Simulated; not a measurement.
# MgO (Fm-3m): C_Mg, q = +2, part 2 of 2

How does the lattice of MgO (Fm-3m) respond to C_Mg at charge +2, and which states lie at the filling edge? The model is a cell of 54 host atoms with 1 Mg taken out and 1 C put in.

Plane-wave PAW DFT, r2SCAN; relaxation and single points of a defect supercell at fixed charge in a uniform background.

So far. Step 2 (Relaxation, r2SCAN): Among the atoms that came to bonding distance: O28–C51 1.29 Å (from 2.10); O32–C51 1.29 Å (from 2.10); O34–C51 1.29 Å (from 2.10).

### 3. Single point on the relaxed structure

Level of this step: plane-wave PAW DFT, r2SCAN; single point of a charged defect supercell on the structure relaxed with r2SCAN; PAW set soft_1.

The relaxed structure is kept and the sampling changed to a 2×2×2 shifted mesh. This run also reports how far each state near the gap is spread.

The sampling is now a 2×2×2 shifted mesh.

Contents of qp2.point/input.yaml:

```yaml
crystal:
  checkpoint: "../qp2.relax.run"
  host: checkpoint
total_charge: 2
basis:
  ecutwfc: 500
  xc_grid: 2
hamiltonian:
  xc: r2scan
  pseudopotentials: { kind: paw, paw: { folder: soft_1 } }
kpoints:
  mp_grid: { grid: [2, 2, 2], shift: [0.5, 0.5, 0.5] }
scf:
  occupations: { method: fermi_dirac, width: 0.01 }
  max_iter: 80
output:
  forces: true
  eigenvalues: true
  charged_corrections:
    epsilon: 3.24
    static_epsilon: 10.37
    defect_position: [0.666667, 0.666667, 0.333333]
  eigenstates: { localisation: true }
  populations: true
  band_densities: [{ bands: [v1, v1] }, { bands: [c1, c1] }]
  write_density: true
  write_potential: true
  volumetric_format: npy
checkpoint:
  read: "../qp2.relax.run"
  write: "../qp2.point.run"
  compress: false
  write_wavefunctions: false
  write_every: 100000
```

Launch:

```bash
> dft run input.yaml --threads 4 --pin off --max-ram 7536MiB --backend cpu --events-out ev --progress --plain --runs-dir out
```

Numbers of over 12 decimals in the logs are rounded to 6 here.

Output:

```text
[...]
crystal.checkpoint: the structure is that of <dir>, a `relax` run, at its step 12: its result, under r2scan at a charge of 2 e; 54 atoms read, 0 with a starting moment; crystal.structure_sha256 for this input is
[...]
Crystal: 54 atoms, lattice volume = 502.776 Å³
Basis set: ecut = 500 eV, 12675 PW (Γ), exchange–correlation on 144×144×144 points (8 copies of the dense FFT grid, shifted against one another)
Bands: 266, of which v1, the nominal top of the filled ones, is band 212 counted from 1 (211 counted from 0)
Symmetry: 1 space group operations
[...]
k-points: 4 of 8 (time reversal used)
[...]
Stability of the state it starts from, as read at its close in the unpolarized treatment: not read negative (Ritz values of 1 − χ₀K, real part plus size of imaginary part, from 1.1 to 1.5, by its mixing steps under no symmetry)
[...]
SCF iter   7: F=-65791.379394 eV  HF=-65791.379394 eV  |F-HF|=6.98e-10  |Δ(HF+E_count)|=   6.04e-9  Δρ=1.10e-6  dr2=3.90e-9  dr2_τ=5.62e-10  ethr=2.36e-11  ⟨swp⟩=11.2  Hψ=6411  notcnv=0
SCF 1 converged in 7 iterations: F = -65791.379394 eV  dr2 = 3.90e-9
[...]
SCF converged after 7 iterations
Free energy (F): -65791.379394 eV
[...]
Internal energy: -65791.379394 eV  (E = F + TS)
E sigma→0 (E₀):  -65791.379394 eV
Fermi energy:    9.754426 eV
[...]
--- Forces (eV/Å), atoms counted from 1 ---
  atom   1  Mg     0.00628881    -0.00197599     0.00462498
  atom   2  O      0.01633286     0.00070480     0.00160697
  [... 6 atoms left out ...]
  atom   9  Mg     0.00324033    -0.00052540    -0.00324004
  [... 3 atoms left out ...]
  atom  13  Mg     0.00142909    -0.00287482    -0.00054408
  [... 1 atom left out ...]
  atom  15  Mg     0.00980937     0.01135038     0.01036828
  [... 12 atoms left out ...]
  atom  28  O     -0.08450261     0.04010259    -0.14023112
  [... 3 atoms left out ...]
  atom  32  O     -0.08661690    -0.14767930     0.04226093
  [... 1 atom left out ...]
  atom  34  O      0.12705765     0.07594793     0.07637687
  [... 9 atoms left out ...]
  atom  44  O      0.05064201     0.02176910     0.02251905
  [... 1 atom left out ...]
  atom  46  O     -0.02352298    -0.04613360    -0.00769643
  [... 3 atoms left out ...]
  atom  50  O     -0.02459670    -0.00844484    -0.04657120
  atom  51  C      0.01595365     0.01902566     0.00979568
  [... 3 atoms left out ...]
  max |Σ_I F_I| component: 8.28e-3 eV/Å
--- Charged-cell corrections in eV (Makov–Payne, q = +2.000 e, ε = 3.240 of the electrons, 10.370 with the ions) ---
[...]
E_corr1          = +3.228629  (monopole, q²α_M/2εL)
  F Makov-Payne    = n/a  (the rows are of the electrons' constant alone; dft place-levels tells what screens the charge)
[...]
--- Band table (eV) ---
[...]
[... further k-points left out ...]
--- Löwdin populations: 54 sites ---
  site symbol       q [e]
     0     Mg      8.4277
     1      O      7.4127
  [... 6 atoms left out ...]
     8     Mg      8.4295
  [... 3 atoms left out ...]
    12     Mg      8.4295
  [... 1 atom left out ...]
    14     Mg      8.4293
  [... 12 atoms left out ...]
    27      O      6.6959
  [... 3 atoms left out ...]
    31      O      6.6957
  [... 1 atom left out ...]
    33      O      6.6977
  [... 9 atoms left out ...]
    43      O      7.4324
  [... 1 atom left out ...]
    45      O      7.4324
  [... 3 atoms left out ...]
    49      O      7.4324
    50      C      3.2425
  [... 3 atoms left out ...]
  spilling = 0.008415 (of n_electrons = 424.000000)
--- Band densities, each state counted as filled ---
  window                                       electrons  max residual (eV)  cut levels
  bands: [v1, v1]                               2.000000             3.5e-9           0
  bands: [c1, c1]                               2.000000             8.3e-5           0
```

Elapsed: 64 s, on 4 threads of Arm Neoverse V1, shared host; peak memory 3.3 GiB; 4.2 min of CPU time.

The column dr2 measures how far the density is from self-consistency, as an energy; F and HF (Harris–Foulkes) agree once it is small.

Under r2SCAN at a 2×2×2 shifted mesh the largest force component on this structure is 0.15 eV/Å, so it isn't at rest in these settings.

States next to the filling edge at the first k-point, on the run's own zero (eigenstates.tsv). The participation number counts the atoms that a state is spread over, of 54; bands count from 0.

| spin | band | energy (eV) | occupation | participation | largest share on | share |
| --- | --- | --- | --- | --- | --- | --- |
| both | 206 | 7.298 | 2.00 | 18.1 | O44 | 0.15 |
| both | 207 | 7.316 | 2.00 | 15.1 | O50 | 0.14 |
| both | 208 | 7.407 | 2.00 | 13.7 | O44 | 0.16 |
| both | 209 | 7.501 | 2.00 | 15.5 | O46 | 0.13 |
| both | 210 | 7.638 | 2.00 | 5.1 | O44 | 0.41 |
| both | 211 | 7.798 | 2.00 | 5.8 | O46 | 0.28 |
| both | 212 | 11.710 | 0.00 | 3.7 | C51 | 0.47 |
| both | 213 | 13.177 | 0.00 | 38.8 | O32 | 0.05 |
| both | 214 | 14.815 | 0.00 | 29.1 | Mg23 | 0.08 |
| both | 215 | 15.235 | 0.00 | 19.4 | Mg19 | 0.10 |
| both | 216 | 15.447 | 0.00 | 36.9 | Mg23 | 0.07 |

Under r2SCAN at the first k-point of a 2×2×2 shifted mesh, the highest filled state is spread over 6 of 54 atoms, and the lowest empty one, 3.91 eV above it, is spread over 4 of 54 atoms.

Valence electrons by atom (Löwdin), nearest atoms first, with the excess over far atoms of the same element, which can also hold differences between inequivalent host sites (the log counts sites from 0):

| atom | distance from the centre (Å) | electrons | excess |
| --- | --- | --- | --- |
| C51 | 0.95 | 3.242 | - |
| O28 | 1.67 | 6.696 | -0.718 |
| O32 | 1.67 | 6.696 | -0.718 |
| O34 | 1.68 | 6.698 | -0.716 |
| O46 | 2.24 | 7.432 | 0.018 |
| O44 | 2.24 | 7.432 | 0.018 |
| O50 | 2.25 | 7.432 | 0.018 |
| Mg9 | 2.85 | 8.430 | -0.002 |

Smooth density of the highest filled band in the ac plane at fractional y = 0.667, through the centre, with atoms of Mg and C within 0.45 Å of it.

Values in units of 1e-3 Å⁻³, 13 rows by 16 columns, each cell a mean:
```
0.6 0.1 0.2 0.2 0.1 0.1 0.0 0.0 0.0 0.0 0.2 0.1 0.1 0.2 0.1 0.1
0.1 0.2 0.2 0.3 0.2 0.1 0.0 0.0 0.0 0.0 0.1 0.3 0.3 0.2 0.4 0.2
0.0 0.1 0.1 0.0 0.0 0.0 0.1 0.1 0.0 0.0 0.1 0.3 0.5 0.3 0.1 0.1
0.0 0.0 0.1 0.0 0.1 0.0 0.1 0.1 0.1 0.0 0.2 0.3 0.6 0.4 0.1 0.0
0.1 0.0 0.0 0.0 0.0 0.0 0.0 0.0 0.0 0.0 0.5 0.2 0.1 0.2 0.1 0.1
0.0 0.0 0.1 0.1 0.1 0.1 0.1 0.2 0.2 0.1 0.7 1.1 0.4 0.4 0.5 0.2
0.0 0.0 0.1 0.1 0.1 0.1 0.2 0.2 0.3 0.1 1.0 4.0 4.3 1.4 0.3 0.1
0.1 0.1 0.1 0.0 0.0 0.0 0.2 0.3 0.1 0.1 0.4 2.8 6.1 4.5 1.1 0.2
1.1 0.1 0.1 0.0 0.1 0.0 0.0 0.1 0.2 0.1 0.1 0.3 1.5 2.4 1.4 0.2
0.2 0.1 0.2 0.2 0.0 0.0 0.0 0.1 0.2 0.1 0.4 0.9 1.6 5.1 6.4 2.2
0.3 0.2 0.2 0.2 0.1 0.0 0.1 0.1 0.0 0.1 0.8 3.2 3.9 4.1 6.7 3.8
0.2 0.3 0.5 0.2 0.1 0.0 0.1 0.1 0.1 0.0 0.5 2.4 4.9 3.9 2.1 1.4
0.5 0.1 0.2 0.1 0.0 0.1 0.0 0.0 0.0 0.0 0.5 0.4 0.9 1.3 0.6 0.0
```
Columns run along a (8.9 Å), rows up along c (8.9 Å). Atoms in or near the plane, at fractional coordinates: Mg at (0.99, 0.01), Mg at (0.99, 0.33), Mg at (0.00, 0.67), Mg at (0.33, 0.00), Mg at (0.31, 0.33), Mg at (0.31, 0.69), Mg at (0.68, 0.00), C at (0.54, 0.38), Mg at (0.68, 0.67).

Smooth density of the lowest empty band in the ac plane at fractional y = 0.667, through the centre, with atoms of Mg and C within 0.45 Å of it.

Ten steps, logarithmic in the rise over the least value, from '0' (0.0 Å⁻³) to '9' (1.1 Å⁻³), each cell a mean:
```
0000000000000000000000000
0000000000000000000000000
0000000000000000000000000
0000000000000000000000000
0000000000000000000000000
0000000000000000000000000
0000000000000000000000000
0000000000000000000000000
0000000000000000000000000
0000000000000000000000000
0000000000000000000000000
0000000000121000000000000
0000000000144133100000000
0000000000146477420000000
0000000000035599742000000
0000000000001289863100000
0000000000000047764200000
0000000000000003443200000
0000000000000000111100000
0000000000000000000000000
0000000000000000000000000
0000000000000000000000000
0000000000000000000000000
0000000000000000000000000
```
Columns run along a (8.9 Å), rows up along c (8.9 Å). Atoms in or near the plane, at fractional coordinates: Mg at (0.99, 0.01), Mg at (0.99, 0.33), Mg at (0.00, 0.67), Mg at (0.33, 0.00), Mg at (0.31, 0.33), Mg at (0.31, 0.69), Mg at (0.68, 0.00), C at (0.54, 0.38), Mg at (0.68, 0.67).

Valence density in the ac plane at fractional y = 0.667, through the centre, with atoms of Mg and C within 0.45 Å of it. It is the smooth field of the valence electrons, not physical close to the nuclei.

Values in e/Å³, 13 rows by 16 columns, each cell a mean:
```
 6  1  0  0  1  9  5  0  0  0  5 10  1  0  0  2
 0  0  0  0  0  0  0  0  0  0  0  0  0  0  0  0
 0  0  0  0  1  0  0  0  0  0  0  0  0  0  0  0
 5  0  0  0 11 12  1  0  0  1  7  3  0  0  0  7
16  2  0  0  3 10  2  0  0  0 10 13  1  0  0  7
 1  0  0  0  0  0  0  0  0  0  0  1  0  0  0  0
 0  0  0  0  0  0  0  1  1  0  0  0  0  0  0  0
 1  0  0  0  2  1  0  1  2  1  0  0  0  0  1  3
13  1  0  0 11 17  1  0  1  1  0  0  0  0  1 15
 4  1  0  0  1  4  1  0  0  0  0  0  0  0  0  1
 0  0  0  0  0  0  0  0  0  0  0  0  0  0  0  0
 0  0  0  0  1  0  0  0  0  0  0  0  0  0  0  2
11  0  0  0  5 16  2  0  0  1 12  7  0  0  1 15
```
Columns run along a (8.9 Å), rows up along c (8.9 Å). Atoms in or near the plane, at fractional coordinates: Mg at (0.99, 0.01), Mg at (0.99, 0.33), Mg at (0.00, 0.67), Mg at (0.33, 0.00), Mg at (0.31, 0.33), Mg at (0.31, 0.69), Mg at (0.68, 0.00), C at (0.54, 0.38), Mg at (0.68, 0.67).

From the caveats of place-levels on the r2SCAN run of this state at a 2×2×2 shifted mesh, each cut to its opening words:

- charge +2: it parts from the run at its places by a charge that spreads by about 1.4 Å along one vector (1.3 Å or more is wide), by its potential at epsilon 3.24, taken [...]
- charge +2: its alignment with the host at atomic sites is doubtful: the cell is too small to show whether the defect's potential has decayed: take a larger one
- charge +2: the far atoms show a dipole or second moment of the defect's charge, for which the correction takes or leaves out 0.486 eV: further moments aren't read, and [...]

### 4. Results

```yaml
charge: +2
total_moment: none, the run has no spin polarisation
energy_gained_in_the_first_finished_relaxation_of_this_state_as_set_up: 8.10 eV, from the randomly displaced start
largest_displacement_from_the_ideal_sites: 0.95 Å
neighbours_of_c51: O 1.29, O 1.29, O 1.29, Mg 2.47, Mg 2.47, Mg 2.48 Å
move_of_c51_off_its_site: 0.95 Å
highest_filled_state_at_the_first_k_point: spread over 6 of 54 atoms
lowest_empty_state_at_the_first_k_point: 3.91 eV above it, spread over 4 of 54 atoms
```

At charge +2 the cell relaxes by 8.10 eV from its start (a figure that depends in part on that start) in its first finished relaxation; after the last one (r2SCAN) atoms stand up to 0.95 Å from the ideal sites; at the first k-point the highest filled state is spread over 6 of 54 atoms and the lowest empty one lies 3.91 eV above it. place-levels (r2SCAN) holds charge +2 at 0 μB, and puts (+2/+1) at 2.19 eV above the valence top, with a gap of 5.68 eV. The energy fell by 8.103 eV from the randomly displaced start; against the sites as typed, C51 ends farthest off, by 0.95 Å, once the mean shift is taken out. C51 ends 0.95 Å from where it was put, so the defect's name tells the start alone. Against a neutral run at the same places, place-levels reads the difference in charge as wide (1.40 Å where it is widest against the cell, wide from 1.26 Å); the carrier so read can be that of either run. Limits: the images are only 8.9 Å apart; r2SCAN makes the gap too small and tends to spread out bound carriers; force components of up to 0.15 eV/Å remain in a run at the final settings.

[Logs are printed without paths, hosts, clocks, repeated set-up lines and the standing remarks that a program may print on its own settings, such as how far it seeks lower states.]

[Hosts, paths, dates, database ids (printed as entryN), source tags and the programs' standing remarks are cut or masked in the printed files.]

[A defect's name tells the site on which it was built; relaxed atoms can leave that site.]

[For some hosts the program warned that the k-mesh of the response run may be too coarse for force constants and the static dielectric constant; such warnings are not shown here.]
